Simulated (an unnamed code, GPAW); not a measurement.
# Optical response of a layer of In2SeS (model structure)

Wanted: the polarisability per area and the absorbance of a In2SeS (model structure) sheet. The structure is a model built here, which may or may not match a known phase. The cell is first relaxed with the unnamed code.

Method: DFT, PBE, plane-wave PAW (GPAW data sets), scalar-relativistic, RPA, optical limit, in GPAW 26.7.0.

**1. The starting structure**

The cell holds 4 atoms: 2 In, 1 Se and 1 S. Its edges and angles: a = 3.943 Å, b = 3.943 Å, c = 34.141 Å, α = 90.0°, β = 90.0°, γ = 120.0°. The Se of the upper face replaced by S in a single layer of InSe. Vacuum lies along c. The height across the vacuum is the one that the program set for its solve, not the one typed.

**2. Relaxation**

Spectra hang on bond lengths, so the cell is first brought to its minimum.

This step: DFT, PBE, plane-wave PAW, default files, scalar-relativistic, relaxation (unnamed code).

The input, input.yaml:

```yaml
crystal:
  lattice:
    - [3.9430565172, 0.0, 0.0]
    - [-1.9715282586, 3.4147871124, 0.0]
    - [0.0, 0.0, 21.30730456]
  atoms:
    - { symbol: In, position: [0.0, 0.0, 0.56387787] }
    - { symbol: In, position: [0.0, 0.0, 0.43612213] }
    - { symbol: Se, position: [0.3333333333, 0.6666666667, 0.37866672] }
    - { symbol: S, position: [0.3333333333, 0.6666666667, 0.62133328] }
  periodic: [true, true, false]
kpoints:
  mp_grid: { grid: [7, 7, 1] }
scf:
  occupations: { method: fermi_dirac, width: 0.05 }
hamiltonian:
  xc: pbe
output:
  forces: true
  stress: true
relax:
  f_tol: 0.02
  max_steps: 50
  cell: {}
```

Launch:

```console
dft run input.yaml --threads 1 --pin off --max-ram 4096MiB --backend cpu --events-out ev --progress --plain --runs-dir out
```

Numbers of over 12 decimals in the logs are rounded to 6 here.

What it wrote:

```text
Warning: crystal.periodic: the lattice vector that does not repeat stood 0.000° off the slab's normal, 21.307 Å along it as the deck builds it. The run solves the slab on a vector along the normal, 34.141 Å long, with every atom where it was (on the deck's vector they left 16.14 Å outside them, and the widest stretch free of ions among them is 2.72 Å). A fractional position that the run reports is one of the run's ce [...]
crystal.periodic: the lattice vector that does not repeat stood 0.000° off the slab's normal, 21.307 Å along it as the deck builds it. The run solves the slab on a vector along the normal, 34.141 Å long, with every atom where it was (on the deck's vector they left 16.14 Å outside them, and the widest stretch free of ions among them is 2.72 Å). A fractional position that the run reports is one of the run's cell, which [...]
Engine: dft, aarch64-unknown-linux-gnu
Pseudopotentials: kind: paw
Pseudopotential: In, paw, valence charge 13, recommended cutoff 420 eV (normal), In.paw
Pseudopotential: Se, paw, valence charge 16, recommended cutoff 420 eV (normal), Se.paw
Pseudopotential: S, paw, valence charge 6, recommended cutoff 420 eV (normal), S.paw
Functional definition: PBE
  parameter kappa = 0.804
  parameter beta = 0.066725
  exchange = pbe_x(kappa = kappa, mu = beta*pi^2/3)
  correlation = pbe_c(beta = beta)
Crystal: 4 atoms, lattice volume = 459.700 Å³
Basis set: ecut = 420 eV, 9091 PW (Γ), exchange–correlation on 54×54×480 points (8 copies of the dense FFT grid, shifted against one another)
Bands: 29, of which v1, the nominal top of the filled ones, is band 24 counted from 1 (23 counted from 0)
Symmetry: 6 space group operations
Space group: P3m1 (ITA 156), of the structure as read, at distance tolerance 7.7e-5 Å
k-points: 8 of 49 (time reversal used)
Non-local potential: In, projectors of the file, l = 0: 2, l = 1: 2, l = 2: 2, l = 3: 2
Non-local potential: Se, projectors of the file, l = 0: 2, l = 1: 2, l = 2: 3, l = 3: 1
Non-local potential: S, projectors of the file, l = 0: 2, l = 1: 2, l = 2: 2
PAW form: soft (Blöchl's): semilocal exchange-correlation on the pseudo side does not see the compensation charge
PAW one-centre angular grid: In, 590 points (default); XC on 64 Gauss nodes
PAW one-centre angular grid: Se, 590 points (default); XC on 64 Gauss nodes
PAW one-centre angular grid: S, 110 points (default); XC on 64 Gauss nodes
Initial density: superposition of atomic densities (neutral atoms: chi_scale 0, normalization atom), corrected by the library's trained network
Initial wavefunctions: pseudopotential atomic-orbital guess
Functional: x = pbe(κ = 0.804, μ = 0.219515), c = pbe(β = 0.066725)
SCF iter   1: F=—  HF=-17568.806471 eV  |F-HF|=—  |Δ(HF+E_count)|=         —  Δρ=1.03e-3  dr2=1.66e-2  ethr=1.77e-3  ⟨swp⟩=12.4  Hψ=1496  notcnv=0
preconditioner: auto → Resta (q_TF=auto, 1.872 Å⁻¹)  ε∞=1.6  [insulator: Δε(μ)=1.756 eV  Ē_g=13.640 eV  σ=0.050 eV  W_gap=1.00  n_scr=38 (ndim 8)  ℏωp=10.7 eV  f_vac=0.743  D(μ)=0.00/eV (n_scr^D=0)  ε∞_Penn≈1.6  vacuum switching on, ρ_ref=1.3e-2 e/Å³]
SCF iter   2: F=—  HF=-17568.808915 eV  |F-HF|=—  |Δ(HF+E_count)|=   2.44e-3  Δρ=7.59e-4  dr2=3.40e-2  ethr=3.46e-5  ⟨swp⟩=3.4  Hψ=568  notcnv=0  defer=6
SCF iter   3: F=—  HF=-17568.805620 eV  |F-HF|=—  |Δ(HF+E_count)|=   3.29e-3  Δρ=3.37e-4  dr2=4.34e-3  ethr=3.46e-5  ⟨swp⟩=2.5  Hψ=295  notcnv=0  defer=6
SCF iter   4: F=—  HF=-17568.805394 eV  |F-HF|=—  |Δ(HF+E_count)|=   2.26e-4  Δρ=1.65e-4  dr2=2.24e-4  ethr=9.03e-6  ⟨swp⟩=2.4  Hψ=272  notcnv=0  defer=6
SCF iter   5: F=—  HF=-17568.805498 eV  |F-HF|=—  |Δ(HF+E_count)|=   1.04e-4  Δρ=7.25e-5  dr2=2.09e-5  ethr=4.66e-7  ⟨swp⟩=3.2  Hψ=422  notcnv=0  defer=6
SCF iter   6: F=—  HF=-17568.805619 eV  |F-HF|=—  |Δ(HF+E_count)|=   1.21e-4  Δρ=2.05e-5  dr2=2.12e-6  ethr=4.36e-8  ⟨swp⟩=3.2  Hψ=479  notcnv=0  defer=6
SCF iter   7: F=—  HF=-17568.805625 eV  |F-HF|=—  |Δ(HF+E_count)|=   5.57e-6  Δρ=7.03e-6  dr2=2.13e-7  ethr=4.42e-9  ⟨swp⟩=3.0  Hψ=385  notcnv=0  defer=6
SCF iter   8: F=-17568.805625 eV  HF=-17568.805625 eV  |F-HF|=2.37e-8  |Δ(HF+E_count)|=   2.85e-7  Δρ=1.61e-6  dr2=1.43e-8  ethr=2.08e-10  ⟨swp⟩=6.0  Hψ=1026  notcnv=0
SCF 1 converged in 8 iterations: F = -17568.805625 eV  dr2 = 1.43e-8
  greatest PAW one-centre occupation: 1.000 electrons in one spin orbital (limit 2), on the Se atom at site 2 (counted from 0), in its partial waves of l = 2
relax step   1: F+E_penalty+E_count = -17568.80562489 eV  Δ(F+E_penalty+E_count) = +0.000e0 eV  max|allowed force component| = 9.506e-1 eV/Å  Δτ_max = 0.0000 Å  P = +1.888 N/m  Ω = 459.700 Å³  fix = [c, alpha, beta]  reactions: c +0.000 N/m  (8 SCF iters, dr2 threshold 1.00e-7 eV, accepted)
Crystal: 4 atoms, lattice volume = 467.336 Å³
Basis set: ecut = 420 eV, 9247 PW (Γ), exchange–correlation on 54×54×480 points (8 copies of the dense FFT grid, shifted against one another)
Initial density: handed on by an earlier stage of this run
Initial wavefunctions: those handed on with the density
iter 1 solved again at ethr=1.00e-3 eV; its pass at ethr=3.10e-3 eV (dr2=4.81e-1 eV) is discarded
SCF iter   1: F=—  HF=-17568.922045 eV  |F-HF|=—  |Δ(HF+E_count)|=         —  Δρ=4.20e-3  dr2=4.81e-1  ethr=1.00e-3  ⟨swp⟩=1.6  Hψ=1642  notcnv=0
preconditioner: auto → Resta (q_TF=auto, 1.867 Å⁻¹)  ε∞=1.6  [insulator: Δε(μ)=1.571 eV  Ē_g=13.460 eV  σ=0.050 eV  W_gap=1.00  n_scr=50 (ndim 8)  ℏωp=10.6 eV  f_vac=0.735  D(μ)=0.00/eV (n_scr^D=0)  ε∞_Penn≈1.6  vacuum switching on, ρ_ref=1.3e-2 e/Å³]
SCF iter   2: F=—  HF=-17569.101141 eV  |F-HF|=—  |Δ(HF+E_count)|=   1.79e-1  Δρ=6.44e-3  dr2=2.61e0  ethr=1.00e-3  ⟨swp⟩=6.4  Hψ=581  notcnv=0  defer=3  recentre
SCF iter   3: F=—  HF=-17568.877048 eV  |F-HF|=—  |Δ(HF+E_count)|=   2.24e-1  Δρ=2.68e-3  dr2=7.59e-2  ethr=1.00e-3  ⟨swp⟩=5.9  Hψ=436  notcnv=0  defer=5
SCF iter   4: F=—  HF=-17568.866661 eV  |F-HF|=—  |Δ(HF+E_count)|=   1.04e-2  Δρ=6.36e-4  dr2=1.60e-3  ethr=1.58e-4  ⟨swp⟩=3.4  Hψ=443  notcnv=0  defer=6
SCF iter   5: F=—  HF=-17568.867095 eV  |F-HF|=—  |Δ(HF+E_count)|=   4.34e-4  Δρ=2.42e-4  dr2=2.30e-4  ethr=3.32e-6  ⟨swp⟩=3.2  Hψ=531  notcnv=0  defer=6
SCF iter   6: F=—  HF=-17568.867085 eV  |F-HF|=—  |Δ(HF+E_count)|=   1.03e-5  Δρ=7.12e-5  dr2=1.94e-5  ethr=4.79e-7  ⟨swp⟩=2.6  Hψ=469  notcnv=0  defer=6
SCF iter   7: F=—  HF=-17568.867088 eV  |F-HF|=—  |Δ(HF+E_count)|=   3.85e-6  Δρ=1.80e-5  dr2=1.86e-6  ethr=4.03e-8  ⟨swp⟩=3.1  Hψ=506  notcnv=0  defer=6
SCF iter   8: F=—  HF=-17568.867090 eV  |F-HF|=—  |Δ(HF+E_count)|=   1.21e-6  Δρ=9.38e-6  dr2=5.44e-7  ethr=8.33e-10  ⟨swp⟩=6.8  Hψ=1057  notcnv=0
SCF iter   9: F=-17568.867090 eV  HF=-17568.867090 eV  |F-HF|=1.18e-7  |Δ(HF+E_count)|=   1.11e-7  Δρ=4.16e-6  dr2=1.94e-7  ethr=8.33e-10  ⟨swp⟩=5.4  Hψ=866  notcnv=0
SCF 2 converged in 9 iterations: F = -17568.867090 eV  dr2 = 1.94e-7
relax step   2: F+E_penalty+E_count = -17568.86708959 eV  Δ(F+E_penalty+E_count) = -6.146e-2 eV  max|allowed force component| = 7.003e-1 eV/Å  Δτ_max = 0.1975 Å  P = +0.441 N/m  Ω = 467.336 Å³  energy of the carried Pulay correction = -3.573e-4 eV  fix = [c, alpha, beta]  reactions: c +0.000 N/m  (9 SCF iters, dr2 threshold 4.00e-7 eV, accepted)
Crystal: 4 atoms, lattice volume = 470.421 Å³
Basis set: ecut = 420 eV, 9271 PW (Γ), exchange–correlation on 54×54×480 points (8 copies of the dense FFT grid, shifted against one another)
iter 1 solved again at ethr=1.37e-4 eV; its pass at ethr=3.10e-3 eV (dr2=6.56e-2 eV) is discarded
SCF iter   1: F=—  HF=-17568.922473 eV  |F-HF|=—  |Δ(HF+E_count)|=         —  Δρ=1.64e-3  dr2=6.74e-2  ethr=1.37e-4  ⟨swp⟩=2.2  Hψ=1474  notcnv=0
preconditioner: auto → Resta (q_TF=auto, 1.865 Å⁻¹)  ε∞=1.6  [insulator: Δε(μ)=1.533 eV  Ē_g=13.484 eV  σ=0.050 eV  W_gap=1.00  n_scr=50 (ndim 8)  ℏωp=10.6 eV  f_vac=0.740  D(μ)=0.00/eV (n_scr^D=0)  ε∞_Penn≈1.6  vacuum switching on, ρ_ref=1.3e-2 e/Å³]
SCF iter   2: F=—  HF=-17568.943266 eV  |F-HF|=—  |Δ(HF+E_count)|=   2.08e-2  Δρ=2.25e-3  dr2=2.89e-1  ethr=1.37e-4  ⟨swp⟩=6.6  Hψ=523  notcnv=0  defer=1  recentre
SCF iter   3: F=—  HF=-17568.916021 eV  |F-HF|=—  |Δ(HF+E_count)|=   2.72e-2  Δρ=1.02e-3  dr2=1.06e-2  ethr=1.37e-4  ⟨swp⟩=5.0  Hψ=430  notcnv=0  defer=7
SCF iter   4: F=—  HF=-17568.914537 eV  |F-HF|=—  |Δ(HF+E_count)|=   1.48e-3  Δρ=2.40e-4  dr2=4.29e-4  ethr=2.21e-5  ⟨swp⟩=2.9  Hψ=411  notcnv=0  defer=7
SCF iter   5: F=—  HF=-17568.914559 eV  |F-HF|=—  |Δ(HF+E_count)|=   2.20e-5  Δρ=8.92e-5  dr2=3.27e-5  ethr=8.95e-7  ⟨swp⟩=3.2  Hψ=467  notcnv=0  defer=7
SCF iter   6: F=—  HF=-17568.914615 eV  |F-HF|=—  |Δ(HF+E_count)|=   5.64e-5  Δρ=2.58e-5  dr2=3.29e-6  ethr=6.82e-8  ⟨swp⟩=2.4  Hψ=452  notcnv=0  defer=7
SCF iter   7: F=-17568.914616 eV  HF=-17568.914616 eV  |F-HF|=2.18e-7  |Δ(HF+E_count)|=   3.48e-7  Δρ=8.10e-6  dr2=2.76e-7  ethr=8.33e-10  ⟨swp⟩=4.9  Hψ=1302  notcnv=0
SCF 3 converged in 7 iterations: F = -17568.914616 eV  dr2 = 2.76e-7
relax step   3: F+E_penalty+E_count = -17568.91461593 eV  Δ(F+E_penalty+E_count) = -4.753e-2 eV  max|allowed force component| = 1.487e-1 eV/Å  Δτ_max = 0.0863 Å  P = +0.360 N/m  Ω = 470.421 Å³  energy of the carried Pulay correction = -5.000e-4 eV  fix = [c, alpha, beta]  reactions: c +0.000 N/m  (7 SCF iters, dr2 threshold 4.00e-7 eV, accepted)
[...]
relax step   4: F+E_penalty+E_count = -17568.91620449 eV  Δ(F+E_penalty+E_count) = -1.589e-3 eV  max|allowed force component| = 1.267e-2 eV/Å  Δτ_max = 0.0122 Å  P = +0.148 N/m  Ω = 472.247 Å³  energy of the carried Pulay correction = -5.840e-4 eV  fix = [c, alpha, beta]  reactions: c +0.000 N/m  (6 SCF iters, dr2 threshold 4.00e-7 eV, accepted)
[...]
relax step   5: F+E_penalty+E_count = -17568.91633966 eV  Δ(F+E_penalty+E_count) = -1.352e-4 eV  max|allowed force component| = 5.095e-3 eV/Å  Δτ_max = 0.0015 Å  P = +0.008 N/m  Ω = 473.833 Å³  energy of the carried Pulay correction = -6.567e-4 eV  fix = [c, alpha, beta]  reactions: c +0.000 N/m  (6 SCF iters, dr2 threshold 2.36e-8 eV, accepted)
Initial wavefunctions: pseudopotential atomic-orbital guess (no wavefunctions were taken with the density)
iter 1 solved again at ethr=2.77e-7 eV; its pass at ethr=3.10e-3 eV (dr2=1.33e-4 eV) is discarded
SCF iter   1: F=—  HF=-17568.909442 eV  |F-HF|=—  |Δ(HF+E_count)|=         —  Δρ=1.67e-4  dr2=4.08e-6  ethr=2.77e-7  ⟨swp⟩=5.1  Hψ=2364  notcnv=0
preconditioner: auto → Resta (q_TF=auto, 1.863 Å⁻¹)  ε∞=1.6  [insulator: Δε(μ)=1.504 eV  Ē_g=13.469 eV  σ=0.050 eV  W_gap=1.00  n_scr=50 (ndim 8)  ℏωp=10.5 eV  f_vac=0.740  D(μ)=0.00/eV (n_scr^D=0)  ε∞_Penn≈1.6  vacuum switching on, ρ_ref=1.3e-2 e/Å³]
SCF iter   2: F=—  HF=-17568.914329 eV  |F-HF|=—  |Δ(HF+E_count)|=   4.89e-3  Δρ=8.36e-5  dr2=2.14e-6  ethr=8.50e-9  ⟨swp⟩=4.1  Hψ=571  notcnv=0
SCF iter   3: F=—  HF=-17568.916247 eV  |F-HF|=—  |Δ(HF+E_count)|=   1.92e-3  Δρ=3.73e-5  dr2=6.25e-6  ethr=4.47e-9  ⟨swp⟩=3.4  Hψ=379  notcnv=0  recentre
SCF iter   4: F=—  HF=-17568.916750 eV  |F-HF|=—  |Δ(HF+E_count)|=   5.03e-4  Δρ=1.68e-5  dr2=8.37e-7  ethr=4.47e-9  ⟨swp⟩=2.2  Hψ=281  notcnv=0
SCF iter   5: F=—  HF=-17568.916911 eV  |F-HF|=—  |Δ(HF+E_count)|=   1.61e-4  Δρ=6.60e-6  dr2=4.72e-8  ethr=1.74e-9  ⟨swp⟩=2.1  Hψ=295  notcnv=0
SCF iter   6: F=—  HF=-17568.916960 eV  |F-HF|=—  |Δ(HF+E_count)|=   4.96e-5  Δρ=1.15e-6  dr2=4.27e-9  ethr=9.84e-11  ⟨swp⟩=3.2  Hψ=372  notcnv=0
SCF iter   7: F=—  HF=-17568.916963 eV  |F-HF|=—  |Δ(HF+E_count)|=   2.60e-6  Δρ=2.41e-7  dr2=2.56e-10  ethr=8.90e-12  ⟨swp⟩=3.1  Hψ=460  notcnv=0
SCF iter   8: F=-17568.916963 eV  HF=-17568.916963 eV  |F-HF|=7.92e-9  |Δ(HF+E_count)|=   2.13e-7  Δρ=5.47e-8  dr2=1.70e-11  ethr=1.00e-12  ⟨swp⟩=6.9  Hψ=1673  notcnv=0
SCF 6 converged in 8 iterations: F = -17568.916963 eV  dr2 = 1.70e-11
relax step   6: F+E_penalty+E_count = -17568.91696329 eV  Δ(F+E_penalty+E_count) = -6.236e-4 eV  max|allowed force component| = 4.953e-3 eV/Å  Δτ_max = 0.0000 Å  P = +0.006 N/m  Ω = 473.833 Å³  fix = [c, alpha, beta]  reactions: c +0.000 N/m  stress off target by 5.69e-3 N/m on what of the cell is left free  SCF on the basis re-selected at this cell (its energy is not comparable with the rows above)  (8 SCF iters)
basis re-selected at this cell: Δ(F+E_penalty+E_count) = -6.236e-4 eV, ΔP = -0.003 N/m vs the last step (what re-selecting the basis moved, of the pressure what is left beyond the Pulay correction that the steps carried, after the strain that the cell walked since its last selection, with what the two solves' SCF thresholds leave and, on support functions, any second-order correction that the steps lacked; it is no m [...]
SCF converged after 8 iterations
Free energy (F): -17568.916963 eV
Harris-Foulkes:  -17568.916963 eV  (|F-HF|=7.92e-9)
Internal energy: -17568.916963 eV  (E = F + TS)
E sigma→0 (E₀):  -17568.916963 eV
Entropy (-TS):   -0.000000 eV (-0.000 meV/atom)
Fermi energy:    -5.326962 eV
--- Per-component energies (eV) ---
  E_band       = -1115.190038
  E_kinetic    = 708.673192
  E_local      = -98122.350956  (includes V_loc(G=0)·N_el)
  E_nonlocal   = 167.534318
  E_hartree    = 48453.430662
  E_xc         = -630.291347
  E_vxc        = -381.965268  (∫ρ·V_xc dr)
  E_paw        = -10822.230250  (= ΣΔE_a)
  E_vpaw       = -393.941939  (= ΣTr[D̂ρ^β])
  E_aug_tail   = -0.000546  (compensation charges beyond the density's cutoff)
  E_ewald      = 42676.317965
  E_smearing   = -0.000000  (= −TS)
  E_closure    = 0.000000  (closes the sum)
  Σ components = -17568.916963   (vs F -17568.916963, Δ=0.00e0)
--- Forces (eV/Å), atoms counted from 1 ---
  atom   1  In     0.00000000     0.00000000    -0.00102237
  atom   2  In     0.00000000     0.00000000     0.00495283
  atom   3  Se    -0.00000000     0.00000000    -0.00353602
  atom   4  S     -0.00000000     0.00000000    -0.00039420
  max |Σ_I F_I| component: 2.28e-7 eV/Å
--- 2D stress c σ (N/m, compression-positive) ---
        0.005690      -0.000000      -0.000000
       -0.000000       0.005690      -0.000000
       -0.000000      -0.000000       0.000000
  P = ½ c Tr σ = 0.0057 N/m
--- Relaxed structure (5 steps of the walk, 5 accepted, 1 SCFs on fresh bases) ---
  F+E_penalty+E_count = -17568.91696329 eV   max|allowed force component| = 4.953e-3 eV/Å   (the final SCF, on the basis selected at the relaxed cell)
  cell:  # Å, volume = 473.8334 Å³
    - [4.003211, 0.0, 0]
    - [-2.001606, 3.466882, 0]
    - [0, 0, 34.141141]
  atoms:
    - { symbol: In, position: [0, 3.7007434152017775e-17, 0.354815] }
    - { symbol: In, position: [0, 3.7007434152017775e-17, 0.272038] }
    - { symbol: Se, position: [0.333333, 0.666667, 0.233445] }
    - { symbol: S, position: [0.333333, 0.666667, 0.387891] }
```

Run time: 62 s. Hardware: 1 thread of Arm Neoverse V1, shared host; peak memory 0.55 GiB.

With the open boundary the program solves in a cell lengthened to 34.1 Å along the normal; volumes below are of that cell.

The steps of the relaxation:

| step | energy less that of the first step (eV) | largest force component (eV/Å) | volume (Å³) |
| --- | --- | --- | --- |
| 1 | 0.0000 | 0.9506 | 459.70 |
| 2 | -0.0615 | 0.7003 | 467.34 |
| 3 | -0.1090 | 0.1487 | 470.42 |
| 4 | -0.1106 | 0.0127 | 472.25 |
| 5 | -0.1107 | 0.0051 | 473.83 |
| 6* | -0.1113 | 0.0050 | 473.83 |

Relaxation steps marked * repeat the geometry before them on a plane-wave basis chosen anew for their cell, so energy and pressure can jump there.

The run keeps the 6 symmetry operations that it works with, so distortions that break them were not tested.

| cell as run | before | after | change |
| --- | --- | --- | --- |
| a (Å) | 3.943 | 4.003 | +1.5 % |
| b (Å) | 3.943 | 4.003 | +1.5 % |

The atoms that moved most (Å, along periodic axes as changes of fractional coordinates times the final cell, across vacuum about the mean position):

| atom | dx | dy | dz | length |
| --- | --- | --- | --- | --- |
| In1 | 0.000 | 0.000 | 0.099 | 0.099 |
| Se3 | 0.000 | 0.000 | -0.098 | 0.098 |

The relaxed structure:

```cif
data_structure
_symmetry_space_group_name_H-M 'P 1'
_symmetry_Int_Tables_number 1
_cell_length_a 4.0032
_cell_length_b 4.0032
_cell_length_c 34.1411
_cell_angle_alpha 90.000
_cell_angle_beta 90.000
_cell_angle_gamma 120.000
_cell_volume 473.83
loop_
_atom_site_label
_atom_site_type_symbol
_atom_site_fract_x
_atom_site_fract_y
_atom_site_fract_z
_atom_site_occupancy
In1 In 0.00000 0.00000 0.35482 1
In2 In 0.00000 0.00000 0.27204 1
Se3 Se 0.33333 0.66667 0.23345 1
S4 S 0.33333 0.66667 0.38789 1
```

The relaxation ends with a largest force component of 0.0050 eV/Å.

[end of part 1 of 2]

[Machine, clock and banner lines and Python warnings are left out of the logs.]

[Logs are printed without paths, hosts, clocks, repeated set-up lines and the standing remarks that a program may print on its own settings, such as how far it seeks lower states.]

[Hosts, paths, dates, database ids (printed as entryN), source tags and the programs' standing remarks are cut or masked in the printed files.]
